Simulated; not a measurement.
# Se_C in MgAl2C2 (P-3m1), charge +1

How does the lattice of MgAl2C2 (P-3m1) respond to Se_C at charge +1, and which states lie at the filling edge? The model is a cell of 90 host atoms with 1 C taken out and 1 Se put in.

Main program and level: unnamed code; plane-wave PAW DFT, PBEsol; relaxation and single points of a defect supercell at fixed charge in a uniform background.

## Step 1: The starting structure

The cell holds 90 atoms: 18 Mg, 36 Al, 35 C and 1 Se. Cell: a = 10.127 Å, b = 10.127 Å, c = 11.549 Å, α = 90.0°, β = 90.0°, γ = 120.0°. It derives from MgAl2C2 (space group P-3m1). Nearest the centre at fractional (0.556, 0.444, 0.365): Se45 at 0.00 Å, Al33 at 2.00 Å, Al73 at 2.00 Å, Al43 at 2.00 Å, Al42 at 2.20 Å, Mg76 at 2.49 Å, Mg46 at 2.49 Å, Mg86 at 2.49 Å. The cell carries charge +1.

Known beforehand: the electronic dielectric constant, (7.69, 7.69, 8.95), and the static one, (16.28, 16.28, 31.77), computed on the host (DFPT, PBEsol).

The cell's shortest repeat is 10.1 Å.

Spin is on, and the cell's moment is fixed at 1 μB.

## Step 2: Geometry, PBEsol

Random displacements of about 0.08 Å break the site symmetry at the start, so that the relaxation can reach a distorted minimum if there is one. Forces are taken at one point at (¼, ¼, ¼). The cell holds 1 electron fewer than the neutral one, with a uniform background that keeps it neutral on the whole. The electron count is odd, so at least one spin is unpaired; this run locks the moment at 1 μB.

Contents of qp1_M1.relax/input.yaml:

```yaml
crystal:
  lattice:
    - [10.1268094, 0.0, 0.0]
    - [-5.0634047, 8.7700742, 0.0]
    - [0.0, 0.0, 11.54914966]
  atoms:
    - { symbol: Mg, position: [0.0, 0.0, 0.0] }
    - { symbol: Al, position: [0.22222222, 0.11111111, 0.17500095] }
    - { symbol: Al, position: [0.11111111, 0.22222222, 0.32499905] }
    - { symbol: C, position: [0.11111111, 0.22222222, 0.13465959] }
    - { symbol: C, position: [0.22222222, 0.11111111, 0.36534041] }
    - { symbol: Mg, position: [0.0, 0.0, 0.5] }
    - { symbol: Al, position: [0.22222222, 0.11111111, 0.67500095] }
    - { symbol: Al, position: [0.11111111, 0.22222222, 0.82499905] }
    - { symbol: C, position: [0.11111111, 0.22222222, 0.63465959] }
    - { symbol: C, position: [0.22222222, 0.11111111, 0.86534041] }
    - { symbol: Mg, position: [0.0, 0.33333333, 0.0] }
    - { symbol: Al, position: [0.22222222, 0.44444444, 0.17500095] }
    - { symbol: Al, position: [0.11111111, 0.55555556, 0.32499905] }
    - { symbol: C, position: [0.11111111, 0.55555556, 0.13465959] }
    - { symbol: C, position: [0.22222222, 0.44444444, 0.36534041] }
    - { symbol: Mg, position: [0.0, 0.33333333, 0.5] }
    - { symbol: Al, position: [0.22222222, 0.44444444, 0.67500095] }
    - { symbol: Al, position: [0.11111111, 0.55555556, 0.82499905] }
    - { symbol: C, position: [0.11111111, 0.55555556, 0.63465959] }
    - { symbol: C, position: [0.22222222, 0.44444444, 0.86534041] }
    - { symbol: Mg, position: [0.0, 0.66666667, 0.0] }
    - { symbol: Al, position: [0.22222222, 0.77777778, 0.17500095] }
    - { symbol: Al, position: [0.11111111, 0.88888889, 0.32499905] }
    - { symbol: C, position: [0.11111111, 0.88888889, 0.13465959] }
    - { symbol: C, position: [0.22222222, 0.77777778, 0.36534041] }
    - { symbol: Mg, position: [0.0, 0.66666667, 0.5] }
    - { symbol: Al, position: [0.22222222, 0.77777778, 0.67500095] }
    - { symbol: Al, position: [0.11111111, 0.88888889, 0.82499905] }
    - { symbol: C, position: [0.11111111, 0.88888889, 0.63465959] }
    - { symbol: C, position: [0.22222222, 0.77777778, 0.86534041] }
    - { symbol: Mg, position: [0.33333333, 0.0, 0.0] }
    - { symbol: Al, position: [0.55555556, 0.11111111, 0.17500095] }
    - { symbol: Al, position: [0.44444444, 0.22222222, 0.32499905] }
    - { symbol: C, position: [0.44444444, 0.22222222, 0.13465959] }
    - { symbol: C, position: [0.55555556, 0.11111111, 0.36534041] }
    - { symbol: Mg, position: [0.33333333, 0.0, 0.5] }
    - { symbol: Al, position: [0.55555556, 0.11111111, 0.67500095] }
    - { symbol: Al, position: [0.44444444, 0.22222222, 0.82499905] }
    - { symbol: C, position: [0.44444444, 0.22222222, 0.63465959] }
    - { symbol: C, position: [0.55555556, 0.11111111, 0.86534041] }
    - { symbol: Mg, position: [0.33333333, 0.33333333, 0.0] }
    - { symbol: Al, position: [0.55555556, 0.44444444, 0.17500095] }
    - { symbol: Al, position: [0.44444444, 0.55555556, 0.32499905] }
    - { symbol: C, position: [0.44444444, 0.55555556, 0.13465959] }
    - { symbol: Se, position: [0.55555556, 0.44444444, 0.36534041] }
    - { symbol: Mg, position: [0.33333333, 0.33333333, 0.5] }
    - { symbol: Al, position: [0.55555556, 0.44444444, 0.67500095] }
    - { symbol: Al, position: [0.44444444, 0.55555556, 0.82499905] }
    - { symbol: C, position: [0.44444444, 0.55555556, 0.63465959] }
    - { symbol: C, position: [0.55555556, 0.44444444, 0.86534041] }
    - { symbol: Mg, position: [0.33333333, 0.66666667, 0.0] }
    - { symbol: Al, position: [0.55555556, 0.77777778, 0.17500095] }
    - { symbol: Al, position: [0.44444444, 0.88888889, 0.32499905] }
    - { symbol: C, position: [0.44444444, 0.88888889, 0.13465959] }
    - { symbol: C, position: [0.55555556, 0.77777778, 0.36534041] }
    - { symbol: Mg, position: [0.33333333, 0.66666667, 0.5] }
    - { symbol: Al, position: [0.55555556, 0.77777778, 0.67500095] }
    - { symbol: Al, position: [0.44444444, 0.88888889, 0.82499905] }
    - { symbol: C, position: [0.44444444, 0.88888889, 0.63465959] }
    - { symbol: C, position: [0.55555556, 0.77777778, 0.86534041] }
    - { symbol: Mg, position: [0.66666667, 0.0, 0.0] }
    - { symbol: Al, position: [0.88888889, 0.11111111, 0.17500095] }
    - { symbol: Al, position: [0.77777778, 0.22222222, 0.32499905] }
    - { symbol: C, position: [0.77777778, 0.22222222, 0.13465959] }
    - { symbol: C, position: [0.88888889, 0.11111111, 0.36534041] }
    - { symbol: Mg, position: [0.66666667, 0.0, 0.5] }
    - { symbol: Al, position: [0.88888889, 0.11111111, 0.67500095] }
    - { symbol: Al, position: [0.77777778, 0.22222222, 0.82499905] }
    - { symbol: C, position: [0.77777778, 0.22222222, 0.63465959] }
    - { symbol: C, position: [0.88888889, 0.11111111, 0.86534041] }
    - { symbol: Mg, position: [0.66666667, 0.33333333, 0.0] }
    - { symbol: Al, position: [0.88888889, 0.44444444, 0.17500095] }
    - { symbol: Al, position: [0.77777778, 0.55555556, 0.32499905] }
    - { symbol: C, position: [0.77777778, 0.55555556, 0.13465959] }
    - { symbol: C, position: [0.88888889, 0.44444444, 0.36534041] }
    - { symbol: Mg, position: [0.66666667, 0.33333333, 0.5] }
    - { symbol: Al, position: [0.88888889, 0.44444444, 0.67500095] }
    - { symbol: Al, position: [0.77777778, 0.55555556, 0.82499905] }
    - { symbol: C, position: [0.77777778, 0.55555556, 0.63465959] }
    - { symbol: C, position: [0.88888889, 0.44444444, 0.86534041] }
    - { symbol: Mg, position: [0.66666667, 0.66666667, 0.0] }
    - { symbol: Al, position: [0.88888889, 0.77777778, 0.17500095] }
    - { symbol: Al, position: [0.77777778, 0.88888889, 0.32499905] }
    - { symbol: C, position: [0.77777778, 0.88888889, 0.13465959] }
    - { symbol: C, position: [0.88888889, 0.77777778, 0.36534041] }
    - { symbol: Mg, position: [0.66666667, 0.66666667, 0.5] }
    - { symbol: Al, position: [0.88888889, 0.77777778, 0.67500095] }
    - { symbol: Al, position: [0.77777778, 0.88888889, 0.82499905] }
    - { symbol: C, position: [0.77777778, 0.88888889, 0.63465959] }
    - { symbol: C, position: [0.88888889, 0.77777778, 0.86534041] }
  host:
    repeats: [3, 3, 2]
    atoms:
      - { symbol: Mg, position: [0.0, 0.0, 0.0] }
      - { symbol: Al, position: [0.66666667, 0.33333333, 0.35000189] }
      - { symbol: Al, position: [0.33333333, 0.66666667, 0.64999811] }
      - { symbol: C, position: [0.33333333, 0.66666667, 0.26931918] }
      - { symbol: C, position: [0.66666667, 0.33333333, 0.73068082] }
total_charge: 1
basis:
  ecutwfc: 420
  xc_grid: 2
hamiltonian:
  xc: pbesol
kpoints:
  mp_grid: { grid: [1, 1, 1], shift: [0.25, 0.25, 0.25] }
magnetization:
  spin_polarized: true
  initial_magnetization: 1
  spin_locking: { lock_magnetization: hard }
scf:
  occupations: { method: fixed }
  max_iter: 60
output:
  forces: true
  charged_corrections:
    epsilon: [7.69, 7.69, 8.95]
    static_epsilon: [16.28, 16.28, 31.77]
    defect_position: [0.555556, 0.444444, 0.36496]
relax:
  f_tol: 0.02
  max_steps: 80
  random_displacement: { amplitude: 0.08, seed: 9561 }
checkpoint:
  write: "../qp1_M1.relax.run"
  compress: false
  write_wavefunctions: true
  write_every: 100000
```

On the command line:

```bash
$ dft run input.yaml --threads 4 --pin off --max-ram 6594MiB --backend cpu --events-out ev --progress --plain --runs-dir out
```

Numbers of over 12 decimals in the logs are rounded to 6 here.

Log:

```text
[... repeated set-up lines and file paths are left out, and long positions are rounded to six places ...]
Engine: dft, aarch64-unknown-linux-gnu
Pseudopotentials: kind: paw
Pseudopotential: Mg, paw, valence charge 10, recommended cutoff 420 eV (normal), Mg.paw
Pseudopotential: Al, paw, valence charge 3, recommended cutoff 420 eV (normal), Al.paw
Pseudopotential: C, paw, valence charge 4, recommended cutoff 420 eV (normal), C.paw
Pseudopotential: Se, paw, valence charge 16, recommended cutoff 420 eV (normal), Se.paw
Functional definition: PBEsol
  exchange = pbesol_x
  correlation = pbesol_c
Crystal: 90 atoms, lattice volume = 1025.713 Å³
Basis set: ecut = 420 eV, 20007 PW (Γ), exchange–correlation on 144×144×160 points (8 copies of the dense FFT grid, shifted against one another)
Bands: 312, of which v1, the nominal top of the filled ones, is band 222 counted from 1 (221 counted from 0)
Symmetry: 1 space group operations
k-points: 1
Non-local potential: Mg, projectors of the file, l = 0: 3, l = 1: 2, l = 2: 1
Non-local potential: Al, projectors of the file, l = 0: 2, l = 1: 2, l = 2: 1
Non-local potential: C, projectors of the file, l = 0: 2, l = 1: 2, l = 2: 1
Non-local potential: Se, projectors of the file, l = 0: 2, l = 1: 2, l = 2: 3, l = 3: 1
PAW form: soft (Blöchl's): semilocal exchange-correlation on the pseudo side does not see the compensation charge
PAW frozen core: Mg, regenerated for the run's functional, and the local potential with it (the file was generated under x = pbe(κ = 0.804, μ = 0.219515), c = pbe(β = 0.066725))
PAW frozen core: Al, regenerated for the run's functional, and the local potential with it (the file was generated under x = pbe(κ = 0.804, μ = 0.219515), c = pbe(β = 0.066725))
PAW frozen core: C, regenerated for the run's functional, and the local potential with it (the file was generated under x = pbe(κ = 0.804, μ = 0.219515), c = pbe(β = 0.066725))
PAW frozen core: Se, regenerated for the run's functional, and the local potential with it (the file was generated under x = pbe(κ = 0.804, μ = 0.219515), c = pbe(β = 0.066725))
PAW one-centre angular grid: Mg, 110 points (default); XC on 64 Gauss nodes
PAW one-centre angular grid: Al, 110 points (default); XC on 64 Gauss nodes
PAW one-centre angular grid: C, 110 points (default); XC on 64 Gauss nodes
PAW one-centre angular grid: Se, 590 points (default); XC on 64 Gauss nodes
Initial density: superposition of atomic densities (chi_scale 0.1, normalization cell, long waves kept (reshape's long-wave potential 0.16 eV rms))
Starting moments: Σ|m| = 1 μB on 90 of 90 sites
Initial wavefunctions: pseudopotential atomic-orbital guess
Functional: x = pbesol(κ = 0.804, μ = 0.123457), c = pbesol(β = 0.046)
SCF iter   1: F=—  HF=-67409.718650 eV  |F-HF|=—  |Δ(HF+E_count)|=         —  Δρ=5.04e-2 (↑4.95e-2 ↓5.04e-2)  dr2=1.62e2  dr2_m=7.86e-3  M=1.000 μB ∫|m|=1.001 μB  β_m=0.30  ethr=3.10e-3  ⟨swp⟩=4.0  Hψ=2054  notcnv=0  defer=172
preconditioner: auto → Resta (q_TF=auto, 2.372 Å⁻¹)  ε∞=4.2  [insulator: Δε(μ)=0.154 eV  Ē_g=11.040 eV  n_scr=224 (ndim 8)  ℏωp=19.7 eV  f_vac=0.000  ε∞_Penn≈4.2]
spin=Collinear: Resta preconditioning applied to the charge; magnetization (m = ρ↑ − ρ↓) channel mixes plain (no charge-response kernel on spin).
SCF iter   2: F=—  HF=-67377.958164 eV  |F-HF|=—  |Δ(HF+E_count)|=    3.18e1  Δρ=2.79e-2 (↑2.71e-2 ↓2.79e-2)  dr2=4.75e1  dr2_m=7.30e-3  M=1.000 μB ∫|m|=1.004 μB  β_m=0.47  ethr=3.10e-3  ⟨swp⟩=3.0  Hψ=931  notcnv=0  defer=176
SCF iter   3: F=—  HF=-67364.691677 eV  |F-HF|=—  |Δ(HF+E_count)|=    1.33e1  Δρ=8.84e-3 (↑8.73e-3 ↓8.84e-3)  dr2=2.28e0  dr2_m=5.03e-3  M=1.000 μB ∫|m|=1.043 μB  β_m=0.70  ethr=3.10e-3  ⟨swp⟩=3.5  Hψ=934  notcnv=0  defer=175
SCF iter   4: F=—  HF=-67364.129831 eV  |F-HF|=—  |Δ(HF+E_count)|=   5.62e-1  Δρ=1.66e-3 (↑1.66e-3 ↓1.61e-3)  dr2=2.47e-1  dr2_m=3.08e-4  M=1.000 μB ∫|m|=1.065 μB  β_m=0.66  ethr=5.14e-4  ⟨swp⟩=4.0  Hψ=937  notcnv=0  defer=177
SCF iter   5: F=—  HF=-67364.093371 eV  |F-HF|=—  |Δ(HF+E_count)|=   3.65e-2  Δρ=5.70e-4 (↑5.70e-4 ↓5.40e-4)  dr2=1.35e-2  dr2_m=8.21e-5  M=1.000 μB ∫|m|=1.075 μB  β_m=0.76  ethr=5.58e-5  ⟨swp⟩=4.0  Hψ=634  notcnv=0  defer=177
SCF iter   6: F=—  HF=-67364.093007 eV  |F-HF|=—  |Δ(HF+E_count)|=   3.65e-4  Δρ=2.02e-4 (↑2.02e-4 ↓1.97e-4)  dr2=2.79e-3  dr2_m=1.25e-5  M=1.000 μB ∫|m|=1.082 μB  β_m=0.75  ethr=3.04e-6  ⟨swp⟩=3.0  Hψ=868  notcnv=0  defer=177
SCF iter   7: F=—  HF=-67364.092603 eV  |F-HF|=—  |Δ(HF+E_count)|=   4.04e-4  Δρ=6.81e-5 (↑6.74e-5 ↓6.81e-5)  dr2=2.70e-4  dr2_m=1.96e-6  M=1.000 μB ∫|m|=1.085 μB  β_m=0.82  ethr=6.31e-7  ⟨swp⟩=2.0  Hψ=699  notcnv=0  defer=177
SCF iter   8: F=—  HF=-67364.092603 eV  |F-HF|=—  |Δ(HF+E_count)|=   1.77e-7  Δρ=2.31e-5 (↑2.31e-5 ↓2.10e-5)  dr2=2.72e-5  dr2_m=1.75e-7  M=1.000 μB ∫|m|=1.086 μB  β_m=0.80  ethr=6.10e-8  ⟨swp⟩=2.0  Hψ=859  notcnv=0  defer=177
SCF iter   9: F=-67364.092598 eV  HF=-67364.092600 eV  |F-HF|=2.13e-6  |Δ(HF+E_count)|=   2.80e-6  Δρ=7.11e-6 (↑6.36e-6 ↓7.11e-6)  dr2=3.05e-6  dr2_m=2.56e-8  M=1.000 μB ∫|m|=1.086 μB  ethr=2.26e-9  ⟨swp⟩=4.5  Hψ=1485  notcnv=0
SCF 1 converged in 9 iterations: F = -67364.092598 eV  dr2 = 3.05e-6
[...]
relax step   3: F+E_penalty+E_count = -67375.72594330 eV  Δ(F+E_penalty+E_count) = -3.823e0 eV  max|allowed force component| = 7.942e-1 eV/Å  Δτ_max = 0.2000 Å  (6 SCF iters, dr2 threshold 1.00e-4 eV, accepted)
relax step   4: F+E_penalty+E_count = -67375.92994565 eV  Δ(F+E_penalty+E_count) = -2.040e-1 eV  max|allowed force component| = 1.705e-1 eV/Å  Δτ_max = 0.0909 Å  (6 SCF iters, dr2 threshold 3.94e-5 eV, accepted)
relax step   5: F+E_penalty+E_count = -67375.93490496 eV  Δ(F+E_penalty+E_count) = -4.959e-3 eV  max|allowed force component| = 1.835e-1 eV/Å  Δτ_max = 0.0550 Å  (6 SCF iters, dr2 threshold 1.82e-6 eV, accepted)
relax step   6: F+E_penalty+E_count = -67375.94245341 eV  Δ(F+E_penalty+E_count) = -7.548e-3 eV  max|allowed force component| = 9.194e-2 eV/Å  Δτ_max = 0.0309 Å  (5 SCF iters, dr2 threshold 2.11e-6 eV, accepted)
relax step   7: F+E_penalty+E_count = -67375.94069593 eV  Δ(F+E_penalty+E_count) = +1.757e-3 eV  max|allowed force component| = 9.914e-2 eV/Å  Δτ_max = 0.0199 Å  (5 SCF iters, dr2 threshold 2.12e-6 eV, rejected (line search))
[...]
relax step   8: F+E_penalty+E_count = -67375.94853004 eV  Δ(F+E_penalty+E_count) = -6.077e-3 eV  max|allowed force component| = 1.953e-2 eV/Å  Δτ_max = 0.0097 Å  (6 SCF iters, accepted)
NSCF: frozen V_eff on 1 k-points
the band table was solved once a step of the walk had ended and its energy, with any forces and stress, was formed, with the checks that follow a solve (2910 applications of the Hamiltonian). They found nothing against the state; [...]
SCF converged after 6 iterations
Stability checked in part: among states of this total moment the steps that led to this state did not find it unstable. No probe was made; neither looks for a lower state of another moment (fixed_total_moment; see scf.lower_state_search)
Magnetization: 1.0000 μB (222.0000 up, 221.0000 down)
Absolute magnetization: 1.1128 μB (∫|ρ↑−ρ↓|, with the PAW one-centre terms)
Spin contamination: 0.0010 ħ² per cell (⟨S²⟩ above its minimum at these occupations)
Per-site moments (μB) at R_I (Å): [(0.00221721, 1.009815), (0.00388909, 0.814122), (0.00341036, 0.820841), [... 87 left out ...]
Free energy (F): -67375.948530 eV
Harris-Foulkes:  -67375.948530 eV  (|F-HF|=4.22e-8)
Internal energy: -67375.948530 eV  (E = F + TS)
E sigma→0 (E₀):  -67375.948530 eV
Fermi energy:    10.611554 (↑ 10.611554, ↓ 8.535488) eV
--- Per-component energies (eV) ---
  E_band       = -5239.491414
  E_kinetic    = 5533.845031
  E_local      = -35759.523779  (includes V_loc(G=0)·N_el)
  E_nonlocal   = 2432.759000
  E_hartree    = 13572.903889
  E_xc         = -3771.369270
  E_vxc        = -3977.064794  (∫ρ·V_xc dr)
  E_paw        = -26631.146223  (= ΣΔE_a)
  E_vpaw       = -615.313771  (= ΣTr[D̂ρ^β])
  E_aug_tail   = -0.000605  (compensation charges beyond the density's cutoff)
  E_ewald      = -22756.912066
  E_core_change = 3.495494  (= ΣΔE_core)
  E_smearing   = -0.000000  (= −TS)
  E_closure    = -0.000000  (closes the sum)
  E_deformation_potential = 17.520839  (in the stress; not in F)
  Σ components = -67375.948530   (vs F -67375.948530, Δ=0.00e0)
--- Forces (eV/Å), atoms counted from 1 ---
  atom   1  Mg     0.00006209    -0.00218523    -0.00158036
  atom   2  Al     0.00262465     0.00208535    -0.00201609
  [... 30 atoms left out ...]
  atom  33  Al     0.00512941    -0.01140795     0.00034992
  atom  34  C     -0.00043877    -0.00685482    -0.00435505
  [... 7 atoms left out ...]
  atom  42  Al     0.00217902     0.00413045     0.01953295
  atom  43  Al    -0.00837575     0.01124861    -0.00676377
  [... 1 atom left out ...]
  atom  45  Se     0.00729622     0.00292352    -0.00869222
  atom  46  Mg    -0.00158668    -0.00238199     0.00320209
  [... 26 atoms left out ...]
  atom  73  Al     0.00037298    -0.00141526     0.00010945
  atom  74  C      0.00510440    -0.00137744    -0.00725580
  [... 1 atom left out ...]
  atom  76  Mg     0.00345210    -0.00109494     0.00204154
  [... 9 atoms left out ...]
  atom  86  Mg     0.00265134     0.00225896     0.00144589
  [... 4 atoms left out ...]
  max |Σ_I F_I| component: 6.65e-5 eV/Å
--- Charged-cell corrections in eV (Makov–Payne, q = +1.000 e, ε = [16.280, 16.280, 31.770]) ---
  F (periodic)     = -67375.948530  (uncorrected; the corrections below are reported, never added to it)
  E_corr1          = +0.099842  (monopole, q²α_M/2ε̄L, of the cell on which ε is isotropic)
  F Makov-Payne    = -67375.848688  (F + E_corr1; no measured alignment; for a localised charge, not one spread in a band: unchecked)
  no potential alignment in this run, which stands beside a crystal: run the host's input off dft write-host-input, and read the two finished runs by dft place-levels (neither reads a slab, a wire or a sheet, whose cell leaves a vacuum)
--- Band table (eV) ---
  k-point 0 ↑: bands = ["-65.9582", "-65.9549", "-65.9519", "-65.9008", [... 304 left out ...] "16.0606", "16.1257", "16.1977", "16.2414"]
  k-point 0 ↓: bands = ["-65.9568", "-65.9535", "-65.9506", "-65.8998", [... 304 left out ...] "16.0862", "16.1462", "16.2197", "16.2642"]
--- Relaxed structure (8 steps of the walk, 7 accepted, 0 SCFs on fresh bases) ---
  F+E_penalty+E_count = -67375.94853004 eV   max|allowed force component| = 1.953e-2 eV/Å
  atoms:
    - { symbol: Mg, position: [-0.001953, 0.000780, -0.004374] }
    - { symbol: Al, position: [0.216457, 0.107935, 0.169103] }
    [... 30 atoms left out ...]
    - { symbol: Al, position: [0.426473, 0.187663, 0.316909] }
    - { symbol: C, position: [0.442540, 0.218373, 0.137135] }
    [... 7 atoms left out ...]
    - { symbol: Al, position: [0.555416, 0.443048, 0.160266] }
    - { symbol: Al, position: [0.427461, 0.571417, 0.317511] }
    [... 1 atom left out ...]
    - { symbol: Se, position: [0.555373, 0.444218, 0.388719] }
    - { symbol: Mg, position: [0.303617, 0.318501, 0.506298] }
    [... 26 atoms left out ...]
    - { symbol: Al, position: [0.811899, 0.572863, 0.317178] }
    - { symbol: C, position: [0.780355, 0.556253, 0.137347] }
    [... 1 atom left out ...]
    - { symbol: Mg, position: [0.680333, 0.318284, 0.506838] }
    [... 9 atoms left out ...]
    - { symbol: Mg, position: [0.680157, 0.695082, 0.506542] }
    [... 4 atoms left out ...]
```

Elapsed: 3.5 min, on 4 threads of Arm Neoverse V2, shared host; peak memory 3.5 GiB; 14 min of CPU time.

Relaxation path:

| step | energy less that of the first step (eV) | largest force component (eV/Å) |
| --- | --- | --- |
| 1 | 0.0000 | 16.1339 |
| 2 | -7.8102 | 5.1297 |
| 3 | -11.6333 | 0.7942 |
| 4 | -11.8373 | 0.1705 |
| 5 | -11.8423 | 0.1835 |
| 6 | -11.8499 | 0.0919 |
| 7 | -11.8481 | 0.0991 |
| 8 | -11.8559 | 0.0195 |

Relaxation step 7 was tried and not accepted.

The atoms that moved most (Å, from the sites as typed, ahead of the random displacement, the mean shift of all atoms taken out):

| atom | dx | dy | dz | length |
| --- | --- | --- | --- | --- |
| Al73 | 0.260 | 0.158 | -0.087 | 0.317 |
| Al33 | -0.004 | -0.297 | -0.090 | 0.310 |
| Al43 | -0.250 | 0.145 | -0.083 | 0.301 |
| Se45 | 0.002 | 0.004 | 0.273 | 0.273 |
| Mg86 | -0.005 | 0.255 | 0.079 | 0.267 |
| Mg46 | -0.223 | -0.124 | 0.076 | 0.266 |
| Mg76 | 0.217 | -0.126 | 0.082 | 0.264 |
| Al42 | 0.008 | -0.006 | -0.167 | 0.167 |

The largest force component ends at 0.0195 eV/Å, within the tolerance of 0.02 eV/Å. The energy fell by 11.86 eV, counted from the randomly displaced start.

Neighbours of Se45 at the end:

| atom | distance (Å) |
| --- | --- |
| Al43 | 2.384 |
| Al73 | 2.397 |
| Al33 | 2.398 |
| Mg86 | 2.587 |
| Mg76 | 2.589 |
| Mg46 | 2.592 |
| Al42 | 2.638 |
| Al47 | 3.222 |

(Part 1 of 2 ends here.)

[Logs are printed without paths, hosts, clocks, repeated set-up lines and the standing remarks that a program may print on its own settings, such as how far it seeks lower states.]

[Hosts, paths, dates, database ids (printed as entryN), source tags and the programs' standing remarks are cut or masked in the printed files.]

[A defect's name tells the site on which it was built; relaxed atoms can leave that site.]

[For some hosts the program warned that the k-mesh of the response run may be too coarse for force constants and the static dielectric constant; such warnings are not shown here.]
